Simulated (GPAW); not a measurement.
# FeSb: exchange couplings by hand from total energies

Can a spin model with two couplings foretell the energy of a further order of FeSb?

Method: PBE; plane waves with GPAW's PAW setups, scalar-relativistic, in GPAW 26.7.0.

The database entry behind the starting cell differs from later determinations by our own check (0.1 to 0.3 % short, probably kX units), so it need not match the best structure at ambient conditions.

## 1. Set-up

Symmetry: P6_3/mmc, No. 194, hexagonal system. Conventional cell: a = 4.060 Å, b = 4.060 Å, c = 5.130 Å, α = 90.00°, β = 90.00°, γ = 120.00°. Fe has 2 Fe at 2.56 Å and 6 Sb at 2.67 Å nearest. Sb has 6 Fe at 2.67 Å nearest. Farther neighbours are not listed.

Structure file:

```cif
data_structure
_symmetry_space_group_name_H-M 'P 1'
_symmetry_Int_Tables_number 1
_cell_length_a 4.0600
_cell_length_b 4.0600
_cell_length_c 5.1300
_cell_angle_alpha 90.000
_cell_angle_beta 90.000
_cell_angle_gamma 120.000
_cell_volume 73.23
loop_
_atom_site_label
_atom_site_type_symbol
_atom_site_fract_x
_atom_site_fract_y
_atom_site_fract_z
_atom_site_occupancy
Fe1 Fe 0.00000 0.00000 0.00000 1
Fe2 Fe 0.00000 0.00000 0.50000 1
Sb3 Sb 0.33333 0.66667 0.25000 1
Sb4 Sb 0.66667 0.33333 0.75000 1
```

## 2. The parallel order

All energies count from this run.

The input, order1.py:

```python
import json
import numpy as np
from ase import Atoms
from ase.parallel import paropen, parprint
from gpaw import GPAW

atoms = Atoms(['Fe', 'Fe', 'Sb', 'Sb'],
    cell=[[4.06, 0.0, 0.0],
         [-2.03, 3.51606314, 0.0],
         [0.0, 0.0, 5.13]],
    scaled_positions=[[0.0, 0.0, 0.0],
         [0.0, 0.0, 0.5],
         [0.33333333, 0.66666667, 0.25],
         [0.66666667, 0.33333333, 0.75]],
    pbc=True,
    magmoms=[2.8, 2.8, 0.0, 0.0])
atoms.calc = GPAW(mode={'name': 'pw', 'ecut': 550},
    xc='PBE',
    kpts={'size': (10, 10, 6), 'gamma': True},
    occupations={'name': 'fermi-dirac', 'width': 0.05},
    convergence={'density': 1e-05, 'energy': 1e-05},
    maxiter=200,
    symmetry={'tolerance': 1e-4},
    txt='order1.txt')
e = atoms.get_potential_energy(force_consistent=True)
res = {'free_energy': e, 'energy_sigma0': atoms.get_potential_energy(), 'fermi_energy': atoms.calc.get_fermi_level()}
res['moments'] = atoms.get_magnetic_moments().tolist()
res['total'] = atoms.get_magnetic_moment()
parprint('site moments (muB):', np.round(res['moments'], 3))
parprint(f"total moment: {res['total']:.3f} muB")
parprint(f'free energy: {e:.6f} eV')
atoms.calc.write('order1.gpw')
n = atoms.calc.get_pseudo_density()
up, down = (atoms.calc.get_pseudo_density(spin=i) for i in (0, 1))
np.savez('grids.npz', density=n, spin=up - down)
with paropen('results.json', 'w') as f:
    json.dump(res, f)
```

Command:

```sh
OMP_NUM_THREADS=1 mpirun -n 4 gpaw python order1.py > order1.log
```

Numbers of over 12 decimals in the logs are rounded to 6 here.

The program printed:

```text
site moments (muB): [ 1.557  1.558 -0.074 -0.074]
total moment: 2.927 muB
free energy: -26.773825 eV

--- order1.txt ---
Input parameters:
  mode=PW(ecut=550),
  convergence={'density': 1e-05, 'energy': 1e-05},
  kpts=MonkhorstPack(size=(10, 10, 6), gamma=True),
  maxiter=200,
  occupations=Occupations(name='fermi-dirac', width=0.05),
  symmetry=Symmetry(tolerance=0.0001),
  xc=XC(name='PBE')

[...]
|         16 |         6.590 |     1.000 |         8.026 |     1.000 |
[...]
|         26 |        11.913 |     0.000 |        12.671 |     0.000 |
|         27 |        12.098 |     0.000 |        12.672 |     0.000 |
|         28 |        12.930 |     0.000 |        12.826 |     0.000 |
|        ... |               |           |               |           |
|         34 |        21.483 |     0.000 |        19.467 |     0.000 |

No gap
No difference between direct/indirect transitions

[key lines of the parts left out:]
Free energy:     -26.773825
Converged in 19 steps
dipole moment: (-9.845048, -17.052123, -12.439701)  # |e|*Ang
Fermi level: 9.069
```

Run time: 56 s. Hardware: 4 MPI ranks of Intel Xeon 6975P-C (Granite Rapids), shared host; peak memory 0.99 GiB; 3.7 min of CPU time.

Spin moment in the augmentation sphere by atom:

| atom | spin moment in the augmentation sphere (μB) |
| --- | --- |
| Fe1 | 1.56 |
| Fe2 | 1.56 |
| Sb3 | -0.07 |
| Sb4 | -0.07 |

Read from the output:

```yaml
magnetization: 2.927 μB
final_state: ferromagnetic
```

After 19 cycles the largest moment stands at 1.56 μB.

## 3. The orders used for the fit

The other orders were run with the same settings, on meshes that hold the same points. Free energies (smearing 0.05 eV, its entropy term included) are divided by the number of Fe atoms; q is in fractions of the reciprocal vectors of the first run's cell.

| order | atoms | mesh | free energy (eV) | eV per Fe | largest moment (μB) |
| --- | --- | --- | --- | --- | --- |
| F ++ | 4 | 10×10×6 | -26.7738 | -13.3869 | 1.56 |
| AF q=(0,1/2,0) +-+- | 8 | 10×5×6 | -53.7502 | -13.4375 | 1.80 |
| AF q=(0,0,1/2) +-+- | 8 | 10×10×3 | -53.3305 | -13.3326 | 1.55 |

## 4. Counting neighbours

With E = −Σ J e_i·e_j over ordered pairs of unit vectors, turning a neighbour from parallel to opposed costs 2J a Fe atom. So an order lies 2 Σ n J over the parallel one, n being the opposed neighbours in each shell.

| shell | distance (Å) | neighbours | opposed in AF q=(0,1/2,0) +-+- | opposed in AF q=(0,0,1/2) +-+- | opposed in AF q=(0,1/2,0) +--+ |
| --- | --- | --- | --- | --- | --- |
| J1 | 2.56 | 2 | 0 | 1 | 2 |
| J2 | 4.06 | 6 | 4 | 0 | 4 |
| J3 | 4.80 | 12 | 8 | 6 | 4 |

Only J1 and J2 are kept.

## 5. Solving

```
2 × 4 × J2 = -50.63 meV    (AF q=(0,1/2,0) +-+-)
2 × 1 × J1 = +54.30 meV    (AF q=(0,0,1/2) +-+-)
J1 = +27.15 meV
J2 = -6.33 meV
```

## 6. The test

The couplings now give the orders that were left out:

```
2 × 2 × (+27.15) + 2 × 4 × (-6.33) = +57.96 meV    (AF q=(0,1/2,0) +--+)
```

The runs themselves:

| order | atoms | mesh | free energy (eV) | eV per Fe | largest moment (μB) | over the parallel order (meV) | foretold (meV) |
| --- | --- | --- | --- | --- | --- | --- | --- |
| AF q=(0,1/2,0) +--+ | 8 | 10×5×6 | -52.9846 | -13.2461 | 1.64 | +140.76 | +57.96 |

## 7. What came out

| Property | Result |
| --- | --- |
| J1 (Fe–Fe at 2.56 Å) | 27.1 meV |
| J2 (Fe–Fe at 4.06 Å) | -6.33 meV |
| largest miss on the orders left out | 83 meV |

In words: The model misses the order left out by 83 meV, 43 % of the span of the orders, so it fails: these couplings alone don't describe the crystal. The first dropped shell that the test feels is J3 at 4.80 Å. The site moments spread by 14 % over the orders, so moments are not rigid and part of the miss lies outside a spin model. In a metal couplings reach far, and the mesh was not tested. The couplings are effective ones: further shells with opposed neighbours are folded into them or show in the miss. No mean-field temperature is given: it needs a model that holds, an unfrustrated order and couplings in all three dimensions. 1 further start of the session is not used here: unfinished, off the typed pattern, on another mesh, or unable to test the next shell.

[Logs and program files are shortened in this print: banners, set-up blocks, solver, clock and traceback lines can be left out without a mark of their own.]

[Logs are printed without paths, hosts, clocks, repeated set-up lines and the standing remarks that a program may print on its own settings, such as how far it seeks lower states.]

[Hosts, paths, dates, database ids (printed as entryN), source tags and the programs' standing remarks are cut or masked in the printed files.]

[Where a cell is said to come from a database of computed structures, the database is the Materials Project.]
